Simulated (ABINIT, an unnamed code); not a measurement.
# LiCl (Fm-3m): Bethe-Salpeter spectra with ABINIT, part 2 of 2

Aim: follow the lowest exciton of LiCl (Fm-3m) as the mesh is refined.

ABINIT 10.8.3.22 (patched build) and the unnamed code; LDA and many-body steps on it, plane waves. Known limits of the many-body steps: not at the basis limit; coarse k mesh; bindings not settled in the k mesh.

So far. Step 9 (Dielectric constant by perturbation theory): The field response gives a mean ε∞ of 3.04, which the model screening below takes as its input. Step 11 (Empty states on the mesh, 6×6×6 mesh, 19 bands): On this mesh the gap is 6.066 eV.

The database entry behind the starting cell differs from later determinations by our own check (0.1 to 0.3 % short, probably kX units), so it need not match the best structure at ambient conditions.

**12. Denser, shifted k mesh (6×6×6)**

This step: Bethe-Salpeter equation on LDA with a scissors shift, plane waves, norm-conserving pseudopotentials.

The input, run.abi:

```
acell 3*1.0 Angstrom
rprim 
  0.000000000000 2.564770000000 2.564770000000
  2.564770000000 0.000000000000 2.564770000000
  2.564770000000 2.564770000000 -0.000000000000
ntypat 2
znucl 3 17
natom 2
typat 1 2
xred 
  0.000000000000 0.000000000000 0.000000000000
  0.500000000000 0.500000000000 0.500000000000
pp_dirpath "pseudos"
pseudos "Li.upf, Cl.upf"
ecut 33
ngkpt 6 6 6
nshiftk 1
shiftk 0.11 0.21 0.31
kptopt 3
chksymbreak 0
istwfk *1
occopt 1
irdwfk 1
optdriver 99
bs_calctype 1
mbpt_sciss 2.859 eV
bs_loband 3
nband 9
bs_exchange_term 1
bs_coulomb_term 21
bs_coupling 0
bs_algorithm 2
bs_freq_mesh 0 15 0.1 eV
zcut 0.15 eV
ecuteps 3
ecutwfn 16.5
inclvkb 2
mdf_epsinf 3.04
irdden 1
bs_haydock_niter 300
bs_haydock_tol -0.02 0
indata_prefix "in"
outdata_prefix "out"
tmpdata_prefix "tmp"
```

Started as:

```sh
$ abinit run.abi > log
```

This step gave:

```
direct gap of the transition levels : 8.925 eV
transitions in the window           : 2592
Coulomb term of one mesh cell       : 0.6927 eV
```

The ε₂ has structure finer than the step of the table below, so its rows give means over 0.5 eV, whole bins alone (the curve runs from 0 to 15 eV). Peaks (eV: height): BSE 8.10: 9.47, 8.50: 11.6, 10.50: 4.17, 11.60: 5.89; no electron-hole interaction 9.80: 3.71, 10.80: 5.41, 11.70: 6.31, 12.90: 7.68; Kohn-Sham, no shift 7.90: 5.41, 8.80: 6.40, 10.00: 7.66.

Mean over the three Cartesian directions of q; broadening 0.15 eV; transition window only. Limits: finite bands, cutoff and mesh; exciton not shown settled in the k mesh. Table of ε₂ by photon energy; means over each step:

| photon energy (eV) | BSE | no electron-hole interaction | Kohn-Sham, no shift |
| --- | --- | --- | --- |
| 0.5 | 0.00292 | 0.00170 | 0.00402 |
| 1.0 | 0.00596 | 0.00344 | 0.00824 |
| 1.5 | 0.00922 | 0.00527 | 0.0128 |
| 2.0 | 0.0128 | 0.00720 | 0.0180 |
| 2.5 | 0.0170 | 0.00936 | 0.0241 |
| 3.0 | 0.0219 | 0.0117 | 0.0318 |
| 3.5 | 0.0279 | 0.0144 | 0.0417 |
| 4.0 | 0.0355 | 0.0176 | 0.0553 |
| 4.5 | 0.0457 | 0.0214 | 0.0756 |
| 5.0 | 0.0600 | 0.0260 | 0.110 |
| 5.5 | 0.0812 | 0.0318 | 0.187 |
| 6.0 | 0.116 | 0.0394 | 0.515 |
| 6.5 | 0.180 | 0.0497 | 1.51 |
| 7.0 | 0.328 | 0.0644 | 3.25 |
| 7.5 | 0.904 | 0.0872 | 3.92 |
| 8.0 | 5.82 | 0.128 | 4.97 |
| 8.5 | 8.70 | 0.240 | 4.89 |
| 9.0 | 3.62 | 0.645 | 5.51 |
| 9.5 | 3.57 | 2.22 | 6.09 |
| 10.0 | 2.97 | 3.23 | 7.44 |
| 10.5 | 3.60 | 4.47 | 6.17 |
| 11.0 | 2.95 | 4.75 | 4.93 |
| 11.5 | 5.01 | 5.39 | 4.36 |
| 12.0 | 4.73 | 5.26 | 2.93 |
| 12.5 | 4.43 | 6.71 | 1.97 |
| 13.0 | 3.86 | 7.26 | 1.30 |
| 13.5 | 3.59 | 5.73 | 0.715 |
| 14.0 | 2.46 | 4.81 | 0.372 |
| 14.5 | 2.04 | 3.98 | 0.186 |

**13. Empty states on the mesh, 8×8×8 mesh, 19 bands**

This step: DFT, LDA, plane waves, norm-conserving pseudopotentials.

The input, run.abi:

```
acell 3*1.0 Angstrom
rprim 
  0.000000000000 2.564770000000 2.564770000000
  2.564770000000 0.000000000000 2.564770000000
  2.564770000000 2.564770000000 -0.000000000000
ntypat 2
znucl 3 17
natom 2
typat 1 2
xred 
  0.000000000000 0.000000000000 0.000000000000
  0.500000000000 0.500000000000 0.500000000000
pp_dirpath "pseudos"
pseudos "Li.upf, Cl.upf"
ecut 33
ngkpt 8 8 8
nshiftk 1
shiftk 0.11 0.21 0.31
kptopt 3
chksymbreak 0
iscf -2
irdden 1
istwfk *1
nband 19
nbdbuf 4
tolwfr 1e-09
nstep 60
prtvol 0
indata_prefix "in"
outdata_prefix "out"
tmpdata_prefix "tmp"
```

Started as:

```sh
$ abinit run.abi > log
```

This step gave:

```
gap                                                           : 6.032 eV
k of the valence top                                          : -0.1112, -0.0987, -0.2112
k of the conduction bottom                                    : 0.0138, 0.0263, 0.0388
least direct gap                                              : 6.032 eV
k points computed                                             : 512
lowest point of the top converged band, above the valence top : 16.23 eV
```

On this mesh the gap is 6.032 eV.

**14. Denser, shifted k mesh (8×8×8)**

This step: Bethe-Salpeter equation on LDA with a scissors shift, plane waves, norm-conserving pseudopotentials.

run.abi: that of step 13 with these lines changed.

```diff
@@ -20,10 +20,23 @@
 chksymbreak 0
-iscf -2
+istwfk *1
+occopt 1
+irdwfk 1
+optdriver 99
+bs_calctype 1
+mbpt_sciss 2.859 eV
+bs_loband 3
+nband 9
+bs_exchange_term 1
+bs_coulomb_term 21
+bs_coupling 0
+bs_algorithm 2
+bs_freq_mesh 0 15 0.1 eV
+zcut 0.15 eV
+ecuteps 3
+ecutwfn 16.5
+inclvkb 2
+mdf_epsinf 3.04
 irdden 1
-istwfk *1
-nband 19
-nbdbuf 4
-tolwfr 1e-09
-nstep 60
-prtvol 0
+bs_haydock_niter 300
+bs_haydock_tol -0.02 0
 indata_prefix "in"
```

Started as:

```sh
$ abinit run.abi > log
```

This step gave:

```
direct gap of the transition levels : 8.892 eV
transitions in the window           : 6144
Coulomb term of one mesh cell       : 0.5195 eV
```

**15. Window without empty bands**

run.abi: that of step 14 with these lines changed.

```diff
@@ -15,6 +15,6 @@
 ecut 33
-ngkpt 8 8 8
+ngkpt 4 4 4
 nshiftk 1
-shiftk 0.11 0.21 0.31
-kptopt 3
+shiftk 0 0 0
+kptopt 1
 chksymbreak 0
@@ -27,16 +27,13 @@
 bs_loband 3
-nband 9
+nband 5
 bs_exchange_term 1
-bs_coulomb_term 21
+bs_coulomb_term 11
 bs_coupling 0
-bs_algorithm 2
-bs_freq_mesh 0 15 0.1 eV
+bs_algorithm 1
+bs_freq_mesh 0 12 0.1 eV
 zcut 0.15 eV
-ecuteps 3
+ecuteps 4
 ecutwfn 16.5
 inclvkb 2
-mdf_epsinf 3.04
-irdden 1
-bs_haydock_niter 300
-bs_haydock_tol -0.02 0
+irdscr 1
 indata_prefix "in"
```

Started as:

```sh
$ abinit run.abi > log
```

The run stopped with an error.

The program's words: BSp%nbnds cannot be smaller than homo while BSp%nbnds = 5 and Dtset%nelect =    10.00

The fault put into this input: window without empty bands.

**16. The runs together**

| run | mesh | transitions | broadening (eV) | direct gap (eV) | lowest state (eV) | binding (eV) | mesh cell's term (eV) | tallest peak (eV) | height |
| --- | --- | --- | --- | --- | --- | --- | --- | --- | --- |
| excitons | 4×4×4 | 768 | 0.15 | 8.848 | 7.675 | 1.173 | 1.056 | 8.30 | 10.6 |
| triplet (no exchange term) | 4×4×4 | 384 | 0.15 | 8.848 | 7.625 | 1.223 | 1.056 | - | - |
| beyond Tamm-Dancoff | 4×4×4 | 384 | 0.15 | 8.848 | 7.690 | 1.158 | 1.056 | 8.30 | 9.66 |
| RPA with local fields (no direct term) | 4×4×4 | 768 | 0.15 | 8.848 | - | - | - | 11.50 | 9.16 |
| model screening | 4×4×4 | 768 | 0.15 | 8.848 | - | - | 1.039 | 8.40 | 10.8 |
| denser, shifted k mesh (6×6×6) | 6×6×6 | 2592 | 0.15 | 8.925 | - | - | 0.693 | 8.50 | 11.6 |
| denser, shifted k mesh (8×8×8) | 8×8×8 | 6144 | 0.15 | 8.892 | - | - | 0.520 | 8.20 | 11.7 |

**17. Results**

```
excitons                               : lowest state 7.675 eV (not settled in the k mesh)
triplet (no exchange term)             : lowest state 7.625 eV (not settled in the k mesh)
beyond Tamm-Dancoff                    : lowest state 7.690 eV (not settled in the k mesh)
RPA with local fields (no direct term) : tallest peak 11.5 eV
model screening                        : tallest peak 8.4 eV
denser, shifted k mesh (6×6×6)         : tallest peak 8.5 eV
denser, shifted k mesh (8×8×8)         : tallest peak 8.2 eV
```

What this shows: On the 4×4×4 mesh the lowest exciton lies at 7.675 eV, 1.173 eV below the direct gap; one cell of the mesh carries a screened Coulomb term of 1.06 eV, so this binding is not shown settled. Triplet (no exchange term), against «excitons (4×4×4)»: the lowest state moves by −0.050 eV (keys changed: nband, bs_exchange_term and bs_freq_mesh). Triplets are dark. Beyond Tamm-Dancoff, against «excitons (4×4×4)»: the lowest state moves by +0.015 eV (keys changed: nband, bs_coupling and bs_freq_mesh). RPA with local fields (no direct term), against «excitons (4×4×4)»: the tallest peak goes from 8.30 eV to 11.50 eV (keys changed: bs_coulomb_term, bs_algorithm, bs_haydock_niter and bs_haydock_tol). Model screening, against «excitons (4×4×4)»: the tallest peak goes from 8.30 eV to 8.40 eV (keys changed: bs_coulomb_term, bs_algorithm, irdscr, mdf_epsinf, irdden, bs_haydock_niter and bs_haydock_tol). Denser, shifted k mesh (6×6×6), against «model screening (4×4×4)»: the tallest peak goes from 8.40 eV to 8.50 eV (keys changed: ngkpt, shiftk, kptopt and ecuteps). Denser, shifted k mesh (8×8×8), against «denser, shifted k mesh (6×6×6)»: the tallest peak goes from 8.50 eV to 8.20 eV (keys changed: ngkpt). For «beyond Tamm-Dancoff» the program prints the energy to 0.01 eV alone, so further digits and smaller shifts mean nothing. A rigid shift treats all transitions alike. In the G0W0 table the openings from the upper filled bands to the empty bands at the same k run from +2.86 to +3.27 eV (median +3.27), where the shift is +2.86 eV, so peaks stand off by such differences. Lines within a few meV of each other can be one level split by numerical noise, or distinct levels. Screening is static and electronic alone, and only transitions inside the band window count. The 4×4×4 mesh is coarse for this cell, which bears on the long-range parts of exchange and screening.

[Paths, hosts, dates, memory and timing lines, banners, echoed tables and standing remarks are left out of the program output.]

[Logs are printed without paths, hosts, clocks, repeated set-up lines and the standing remarks that a program may print on its own settings, such as how far it seeks lower states.]

[Runs of the session that timed out or met a known fault of the program may be left out.]

[Hosts, paths, dates, database ids (printed as entryN), source tags and the programs' standing remarks are cut or masked in the printed files.]

[G0W0 gaps are taken among the corrected bands and points alone; a level outside them can change the order at an edge.]

[Where the unnamed code stands beside ABINIT at settings called matched, ABINIT's density can come from a denser mesh and the files from another edition; pairs whose starting gaps differed by over 0.03 eV were left out, so agreement reads better than it is.]
